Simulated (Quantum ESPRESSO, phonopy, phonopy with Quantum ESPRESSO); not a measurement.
# AlP (F-43m): a volume series of phonon spectra, part 8 of 8

Which modes of AlP drive its thermal expansion?

Measurements to reproduce:
- heat capacity C_P per formula unit 42 J/mol/K and bulk modulus 86 GPa near room temperature (given in “High-Throughput Prediction of Finite-Temperature Properties using the Quasi-Harmonic Approximation”, 2016, arXiv:1603.06924)

Quantum ESPRESSO 7.5; DFT PBE, scalar-relativistic, plane waves, GBRV ultrasoft pseudopotentials.

So far. Step 21 (Self-consistent run, V/V0 0.97): The run ends at a pressure of 2.68 GPa. Step 22 (Born charges and dielectric tensor): The Born charges sum to zero within 0.044 e; the rest is removed before use. Acoustic frequencies in this log differ from zero by the error of the sum rule, which ph.x does not impose.

The database entry behind the starting cell differs from later determinations by our own check (0.1 to 0.3 % short, probably kX units), so it need not match the best structure at ambient conditions.

## Step 24: Phonons, V/V0 0.97

This step: DFT PBE, scalar-relativistic, plane waves, GBRV ultrasoft pseudopotentials (phonopy with Quantum ESPRESSO 4.10.0 / 7.5).

It took 11 min on 8 threads of Arm Neoverse V2, shared host; 87 min of CPU time.

Phonopy, LO-TO term from ph.x's tensors. The phonon branches at the labelled points (cm⁻¹):

```csv
point,branch 1,branch 2,branch 3,branch 4,branch 5,branch 6
Γ,0,0,0,443,443,497
halfway,113,113,219,428,428,475
X,142,142,364,410,412,412
halfway,142,158,354,395,413,425
U,140,189,334,377,416,437
jump to K,140,189,334,377,416,437
halfway,92,142,228,434,437,452
Γ,0,0,0,443,443,497
halfway,80,80,215,436,436,469
L,107,107,339,405,428,428
halfway,131,172,321,386,424,437
W,172,174,331,370,426,428
halfway,157,157,347,386,420,424
X,142,142,364,410,412,412
```

The phonon branches as a text plot (rows in cm⁻¹):

```
    487 |*****                     *********
    466 |     ****               **         *
    445 |****     *       *********************      ***
    425 |    ******** ***********            ********************
    404 |          ******   **                   ****          **
    383 |               ****                         ****   ***
    362 |            ***                                 ***  ***
    342 |          **   ***                      ****      ***
    321 |                  *                    *    ******
    300 |         *         **                 *
    280 |
    259 |       **            **             **
    238 |
    217 |     **                *           *
    197 |                 ****                          *
    176 |    *           *    ** **        *          ** ****
    155 |             ***                            *  **   ***
    135 |       **************  *  **               * **        *
    114 |  ** **              ** **      **     ******
     93 |    *                  *            ***
     72 |  **                    *****     **
     52 | *                        **   ***
     31 | *                          *  *
     10 |*                            **
         Γ           X  U|K            Γ         L        W     X
```

No mode is imaginary beyond numerical noise along the path. The highest zone-centre mode (no LO–TO term) moved by +3.7 % for a volume change of -3.0 %.

The time given is that of the 2 pw.x runs on displaced cells behind this step.

## Step 25: Self-consistent run, V/V0 1.05

A tight ground state at this cell gives the energy of this member; its pressure is the stress at this cutoff, which can carry an offset from the finite basis.

This step: DFT PBE, scalar-relativistic, plane waves, GBRV ultrasoft pseudopotentials (Quantum ESPRESSO 7.5).

System of this step: AlP. The structure is cubic, space group F-43m (No. 216). The conventional cell has a = 5.596 Å, b = 5.596 Å, c = 5.596 Å, α = 90.00°, β = 90.00°, γ = 90.00°. Al has 4 P at 2.42 Å nearest. P has 4 Al at 2.42 Å nearest. Farther neighbours are not listed.

Contents of scf.in:

```
 &control
    calculation='scf',
    prefix='x',
    outdir='./tmp',
    pseudo_dir='./pseudo',
    tprnfor=.true.,
    tstress=.true.,
 /
 &system
    ibrav=0,
    nat=2,
    ntyp=2,
    ecutwfc=40.0,
    ecutrho=240.0,
    occupations='fixed',
    nbnd=6,
 /
 &electrons
    conv_thr=1.0d-12,
    mixing_beta=0.7,
    electron_maxstep=100,
 /
ATOMIC_SPECIES
 Al     26.9815  Al.upf
 P      30.9738  P.upf
CELL_PARAMETERS angstrom
     0.000000000    2.797843174    2.797843174
     2.797843174    0.000000000    2.797843174
     2.797843174    2.797843174    0.000000000
ATOMIC_POSITIONS crystal
 Al     0.000000000   0.000000000   0.000000000
 P      0.250000000   0.250000000   0.250000000
K_POINTS automatic
 8 8 8 0 0 0
```

Launch:

```
OMP_NUM_THREADS=1 mpirun -n 8 pw.x -nk 8 -in scf.in > scf.out
```

The program printed:

```text
[banner, memory and clock lines left out]
Program PWSCF v.7.5

     Message from routine setup:
     using ibrav=0 with symmetry is DISCOURAGED, use correct ibrav instead

     G-vector sticks info

     bravais-lattice index     =            0
     lattice parameter (alat)  =       7.4772  a.u.
     unit-cell volume          =     295.5947 (a.u.)^3
     number of atoms/cell      =            2
     number of atomic types    =            2
     number of electrons       =         8.00
[...]
atom    2 type  2   force =    -0.00000000    0.00000000    0.00000000

     Total force =     0.000000     Total SCF correction =     0.000000

     Computing stress (Cartesian axis) and pressure

          total   stress  (Ry/bohr**3)                   (kbar)     P=      -36.31
[...]
0.00000000  -0.00024683  -0.00000000            0.00      -36.31       -0.00
   0.00000000  -0.00000000  -0.00024683            0.00       -0.00      -36.31

     XML data file, charge density, pseudopotentials, collected wavefunctions
[key lines of the parts left out:]
!    total energy              =     -22.31598312 Ry
convergence has been achieved in  10 iterations
```

It took 1.8 s on 8 MPI ranks.

The run ends at a pressure of -3.63 GPa.

## Step 26: Zone-centre response

In a polar crystal the Born charges and ε∞ give the long-range dipole term that a finite supercell misses. They are those of this k-mesh and were not tested on a denser one; where the gap is small they converge slowly, and the LO modes with them.

Contents of ph.in:

```
phonons
 &inputph
    prefix='x',
    outdir='./tmp',
    fildyn='x.dyn',
    tr2_ph=1.0d-18,
    epsil=.true.,
 /
0.000000000 0.000000000 0.000000000
```

scf.in is that of step 25.

Launch:

```
OMP_NUM_THREADS=1 mpirun -n 8 ph.x -nk 8 -in ph.in > ph.out
```

The program printed:

```text
[banner, memory and clock lines left out]
Program PHONON v.7.5

     ./tmp/x.save/

     IMPORTANT: XC functional enforced from input :
     Exchange-correlation= PBE
                           (   1   4   3   4   0   0   0)
     Any further DFT definition will be discarded
     Please, verify this is what you really want

     G-vector sticks info

     Reading collected, re-writing distributed wavefunctions in ./tmp/

     Number and degeneracy of irreps per q-point
       N         xq(1)         xq(2)         xq(3)   N irreps
[...]
freq (    1) =      -0.145910 [THz] =      -4.867030 [cm-1]
     freq (    2) =      -0.145910 [THz] =      -4.867030 [cm-1]
     freq (    3) =      -0.145910 [THz] =      -4.867030 [cm-1]
     freq (    4) =      12.064768 [THz] =     402.437341 [cm-1]
     freq (    5) =      12.064768 [THz] =     402.437341 [cm-1]
     freq (    6) =      12.064768 [THz] =     402.437341 [cm-1]
 **************************************************************************

     Mode symmetry, T_d (-43m)  point group:

     freq (   1-   3) =         -4.9  [cm-1]   --> T_2  G_15 P_4   I+R
     freq (   4-   6) =        402.4  [cm-1]   --> T_2  G_15 P_4   I+R
```

Wall time 15 s (8 MPI ranks); 2 min of CPU time.

The Born charges sum to zero within 0.044 e; the rest is removed before use. Acoustic frequencies in this log differ from zero by the error of the sum rule, which ph.x does not impose.

## Step 27: Forces on a displaced cell

One atom (for the harmonic constants) or a pair of atoms (for the cubic ones) is moved by a few hundredths of an ångström; the forces on all atoms give a column of force constants. The threshold is tight because the forces are small.

System of this step: AlP. The cell holds 54 atoms: 27 Al and 27 P. Cell: a = 11.870 Å, b = 11.870 Å, c = 11.870 Å, α = 60.0°, β = 60.0°, γ = 60.0°. It derives from AlP, repeated 3×3×3.

Contents of disp-00001.in:

```
 &control
    calculation='scf',
    prefix='x',
    outdir='./tmp',
    pseudo_dir='./pseudo',
    tprnfor=.true.,
    disk_io='none',
 /
 &system
    ibrav=0,
    nat=54,
    ntyp=2,
    ecutwfc=40.0,
    ecutrho=240.0,
    occupations='fixed',
    nbnd=110,
 /
 &electrons
    conv_thr=1.0d-11,
    mixing_beta=0.7,
    electron_maxstep=100,
 /
ATOMIC_SPECIES
 Al     26.9815  Al.upf
 P      30.9738  P.upf
CELL_PARAMETERS angstrom
     0.000000000    8.393529523    8.393529523
     8.393529523    0.000000000    8.393529523
     8.393529523    8.393529523    0.000000000
ATOMIC_POSITIONS crystal
 Al     0.001684885   0.000000000   0.000000000
 Al     0.333333333   0.000000000   0.000000000
 Al     0.666666667   0.000000000   0.000000000
 Al     0.000000000   0.333333333   0.000000000
 Al     0.333333333   0.333333333   0.000000000
 Al     0.666666667   0.333333333   0.000000000
 Al     0.000000000   0.666666667   0.000000000
 Al     0.333333333   0.666666667   0.000000000
 Al     0.666666667   0.666666667   0.000000000
 Al     0.000000000   0.000000000   0.333333333
 Al     0.333333333   0.000000000   0.333333333
 Al     0.666666667   0.000000000   0.333333333
 Al     0.000000000   0.333333333   0.333333333
 Al     0.333333333   0.333333333   0.333333333
 Al     0.666666667   0.333333333   0.333333333
 Al     0.000000000   0.666666667   0.333333333
 Al     0.333333333   0.666666667   0.333333333
 Al     0.666666667   0.666666667   0.333333333
 Al     0.000000000   0.000000000   0.666666667
 Al     0.333333333   0.000000000   0.666666667
 Al     0.666666667   0.000000000   0.666666667
 Al     0.000000000   0.333333333   0.666666667
 Al     0.333333333   0.333333333   0.666666667
 Al     0.666666667   0.333333333   0.666666667
 Al     0.000000000   0.666666667   0.666666667
 Al     0.333333333   0.666666667   0.666666667
 Al     0.666666667   0.666666667   0.666666667
 P      0.083333333   0.083333333   0.083333333
 P      0.416666667   0.083333333   0.083333333
 P      0.750000000   0.083333333   0.083333333
 P      0.083333333   0.416666667   0.083333333
 P      0.416666667   0.416666667   0.083333333
 P      0.750000000   0.416666667   0.083333333
 P      0.083333333   0.750000000   0.083333333
 P      0.416666667   0.750000000   0.083333333
 P      0.750000000   0.750000000   0.083333333
 P      0.083333333   0.083333333   0.416666667
 P      0.416666667   0.083333333   0.416666667
 P      0.750000000   0.083333333   0.416666667
 P      0.083333333   0.416666667   0.416666667
 P      0.416666667   0.416666667   0.416666667
 P      0.750000000   0.416666667   0.416666667
 P      0.083333333   0.750000000   0.416666667
 P      0.416666667   0.750000000   0.416666667
 P      0.750000000   0.750000000   0.416666667
 P      0.083333333   0.083333333   0.750000000
 P      0.416666667   0.083333333   0.750000000
 P      0.750000000   0.083333333   0.750000000
 P      0.083333333   0.416666667   0.750000000
 P      0.416666667   0.416666667   0.750000000
 P      0.750000000   0.416666667   0.750000000
 P      0.083333333   0.750000000   0.750000000
 P      0.416666667   0.750000000   0.750000000
 P      0.750000000   0.750000000   0.750000000
K_POINTS automatic
 2 2 2 0 0 0
```

Launch:

```
OMP_NUM_THREADS=1 mpirun -n 4 pw.x -nk 4 -in disp-00001.in > disp-00001.out
```

The program printed:

```text
[banner, memory and clock lines left out]
Program PWSCF v.7.5

     Message from routine setup:
     using ibrav=0 with symmetry is DISCOURAGED, use correct ibrav instead

     G-vector sticks info

     bravais-lattice index     =            0
     lattice parameter (alat)  =      22.4315  a.u.
     unit-cell volume          =    7981.0579 (a.u.)^3
     number of atoms/cell      =           54
     number of atomic types    =            2
     number of electrons       =       216.00
[...]
atom    1 type  1   force =    -0.00018476   -0.00512654   -0.00512654
     atom    2 type  1   force =    -0.00017790    0.00037972    0.00037972
     atom    3 type  1   force =     0.00018170    0.00037455    0.00037455
[...]
atom   53 type  2   force =     0.00003172    0.00000914    0.00000914
     atom   54 type  2   force =     0.00000008   -0.00000993   -0.00000993

     Total force =     0.008753     Total SCF correction =     0.000001
     Message from routine punch:
     Nothing written, as per user request (disk_io='none')
[key lines of the parts left out:]
!    total energy              =    -602.51726376 Ry
convergence has been achieved in  18 iterations
```

It took 12 min on 4 MPI ranks.

## Step 28: Lattice dynamics at this volume, V/V0 1.05

This step: DFT PBE, scalar-relativistic, plane waves, GBRV ultrasoft pseudopotentials (phonopy with Quantum ESPRESSO 4.10.0 / 7.5).

Elapsed: 12 min, on 8 threads.

No mode is imaginary beyond numerical noise along the path. The highest zone-centre mode (no LO–TO term) moved by -5.8 % for a volume change of +5.0 %.

The time given is that of the 2 pw.x runs on displaced cells behind this step.

## Step 29: How the modes move with volume

This step: DFT PBE, scalar-relativistic, plane waves, GBRV ultrasoft pseudopotentials (phonopy 4.10.0).

This step gave:

```
share of modes with a negative Grüneisen parameter : 0.332
```

Mean Grüneisen, by row:

```csv
T (K),heat-capacity-weighted mean,root mean square
50,-0.605,0.798
100,-0.141,0.906
200,0.376,1.064
300,0.509,1.105
500,0.579,1.127
800,0.604,1.134
```

The mean mode Grueneisen parameter by wavenumber:

```csv
wavenumber (cm⁻¹),mean mode Grueneisen parameter
8,-
24,-0.727
56,-0.427
72,-0.68
104,-0.724
120,-0.825
136,-0.728
168,-0.373
184,-0.225
200,0.123
232,0.926
248,0.935
281,0.899
297,0.895
313,0.939
345,1.13
361,1.22
377,1.32
409,1.46
425,1.34
457,1.03
473,1.02
```

Volume series, by row:

```csv
V/V0,V (Å³/atom),pressure (GPa),E - E0 (meV/atom),gap (eV),zero-point energy (meV/atom),lowest on the path (cm⁻¹),highest at Gamma without the LO-TO term (cm⁻¹)
0.97,20.23,2.681,5.145,1.571,56.84,0,443.1
0.985,20.55,1.291,1.265,1.601,56,0,435
1,20.86,0.004,0,1.63,55.17,0,427.2
1.015,21.17,-1.187,1.153,1.658,54.36,0,419.6
1.03,21.48,-2.289,4.545,1.684,53.55,0,412.2
1.05,21.9,-3.631,12.26,1.717,52.51,0,402.6
```

Optical frequency at Gamma without the LO-TO term, mode 4 against V/V0:

```csv
V/V0,"optical frequency at Gamma without the LO-TO term, mode 4 (cm⁻¹)"
0.9700,443
0.9850,435
1.0000,427
1.0150,420
1.0300,412
1.0500,403
```

Grüneisen at points, by row:

```csv
point,branch,frequency (cm⁻¹),mode Grüneisen parameter
Γ,4,427.2,1.21
Γ,6,481.9,1.02
X,1,147.6,-1.18
X,3,352.8,1.08
X,4,390.8,1.74
X,6,398.1,0.94
U,1,145.2,-1.09
U,2,191.9,-0.45
U,3,323.1,1.14
U,4,363.9,1.2
U,5,395.6,1.65
U,6,417.9,1.49
K,1,145.2,-1.09
K,2,191.9,-0.45
K,3,323.1,1.14
K,4,363.9,1.2
K,5,395.6,1.65
K,6,417.9,1.49
L,1,111.4,-1.21
L,3,334.7,0.47
L,4,386.7,1.51
L,5,409.3,1.46
W,1,175,-0.37
W,2,178.1,-0.71
W,3,319.7,1.19
W,4,358.8,1.05
W,5,406.5,1.6
W,6,407.5,1.63
```

## Step 30: Quasi-harmonic fit by phonopy

Numbers from this step:

| Property | Result |
| --- | --- |
| volume expansion coefficient at 300 K | 10.97 1e-6/K |
| isothermal bulk modulus at 300 K | 79.4 GPa |
| C_P at 300 K | 20.82 J/mol-atom/K |
| Grüneisen parameter at 300 K | 0.53 |

Energy (each curve on its own zero) against volume; values in meV/atom:

```csv
volume (Å³/atom),static,F at 0 K,F at 300 K,F at 900 K
20.233,5.15,7.24,7.62,10.8
20.546,1.27,2.53,2.82,4.9
20.858,0,0.44,0.59,1.44
21.171,1.15,0.77,0.75,0.28
21.484,4.55,3.36,3.13,1.28
21.901,12.3,10.0,9.46,5.66
```

Phonopy-qha, vinet fit of F(V) at each temperature; no electronic free energy. Qha vinet, by row:

```csv
T (K),fitted volume (Å³/atom),alpha_V (1e-6/K),B_T (GPa),C_P (J/mol-atom/K),Grueneisen
100,20.97,-0.75,80.92,8.56,-0.08903
150,20.97,3.13,80.63,13.54,0.2348
200,20.97,6.69,80.26,17.05,0.3976
250,20.98,9.22,79.84,19.33,0.4819
300,20.99,10.97,79.4,20.82,0.5302
350,21,12.21,78.96,21.82,0.5605
400,21.02,13.12,78.5,22.52,0.581
450,21.03,13.82,78.05,23.02,0.5957
500,21.05,14.38,77.59,23.4,0.6069
550,21.06,14.83,77.14,23.69,0.6157
600,21.08,15.22,76.68,23.92,0.623
650,21.09,15.56,76.23,24.11,0.6291
700,21.11,15.86,75.78,24.26,0.6345
750,21.13,16.13,75.33,24.38,0.6392
800,21.14,16.39,74.88,24.49,0.6435
850,21.16,16.62,74.44,24.58,0.6474
```

The volume expansion coefficient, phonopy-qha, Vinet by temperature:

temperature (K), volume expansion coefficient, phonopy-qha, Vinet (1e-6/K) and a bar from the least value:
```
       75       -1.8 
      100       -0.8 ##
      125        1.1 #####
      150        3.1 ########
      175        5.0 ###########
      200        6.7 ##############
      225        8.1 ################
      250        9.2 ##################
      275       10.2 ###################
      300       11.0 #####################
      325       11.6 ######################
      350       12.2 #######################
      375       12.7 #######################
      400       13.1 ########################
      425       13.5 #########################
      450       13.8 #########################
      475       14.1 ##########################
      500       14.4 ##########################
      525       14.6 ###########################
      550       14.8 ###########################
      575       15.0 ###########################
      600       15.2 ############################
      625       15.4 ############################
      650       15.6 ############################
      675       15.7 ############################
      700       15.9 #############################
      725       16.0 #############################
      750       16.1 #############################
      775       16.3 #############################
      800       16.4 #############################
      825       16.5 ##############################
      850       16.6 ##############################
      875       16.7 ##############################
```

The fit gives a volume expansion of 11.0 × 10⁻⁶/K at 300 K.

## Step 31: Results

| Item | Value |
| --- | --- |
| volume expansion coefficient at 300 K | 10.97 1e-6/K |
| isothermal bulk modulus at 300 K | 79.4 GPa |
| C_P at 300 K | 20.82 J/mol-atom/K |
| Grüneisen parameter at 300 K | 0.53 |
| mean mode Grüneisen parameter at 300 K | 0.509 |

**Reading.** Near room temperature AlP expands by 11.0 × 10⁻⁶/K in volume by PBE, with C_P = 20.8 J/(mol K) per mole of atoms and B_T = 79.4 GPa. At low temperature the volume shrinks on warming, because modes with negative Grüneisen parameters outweigh the rest; the coefficient turns positive near 110 K. C_P at room temperature is 83 % of the classical 3R an atom, so the stiffest modes are still partly frozen out. A measured bulk modulus near room temperature is 86 GPa (arXiv:1603.06924); the calculated 79.4 GPa differs by -8 %. The table does not say whether its value is isothermal or adiabatic. A measured heat capacity per formula unit near room temperature is 42 J/mol/K (arXiv:1603.06924); the calculated 41.6 J/mol/K differs by -1 %. The heat-capacity-weighted Grüneisen parameter goes from -0.605 at 50 K to 0.604 at 800 K; 33 % of the modes stiffen on expansion. Weighting γ by the density of states and each mode's heat capacity at 300 K, the lowest third of the frequency range (cuts at 160 and 320 cm⁻¹) pulls the cell inward, while the rest pushes it outward. Among the labelled points γ is largest for branch 4 at X (391 cm⁻¹, 1.7) and most negative for branch 1 at L (111 cm⁻¹, -1.2). The supercell is 9.7 Å across at its narrowest and was not tested against a larger one: only its own wavevectors are exact, and acoustic branches between them, with the entropy at low temperature, can be off.

[Logs are printed without paths, hosts, clocks, repeated set-up lines and the standing remarks that a program may print on its own settings, such as how far it seeks lower states.]

[Hosts, paths, dates, database ids (printed as entryN), source tags and the programs' standing remarks are cut or masked in the printed files.]

[A step with changed settings may run another functional than the one named; its input shows which.]

[Of the runs on displaced cells, only some may be shown.]
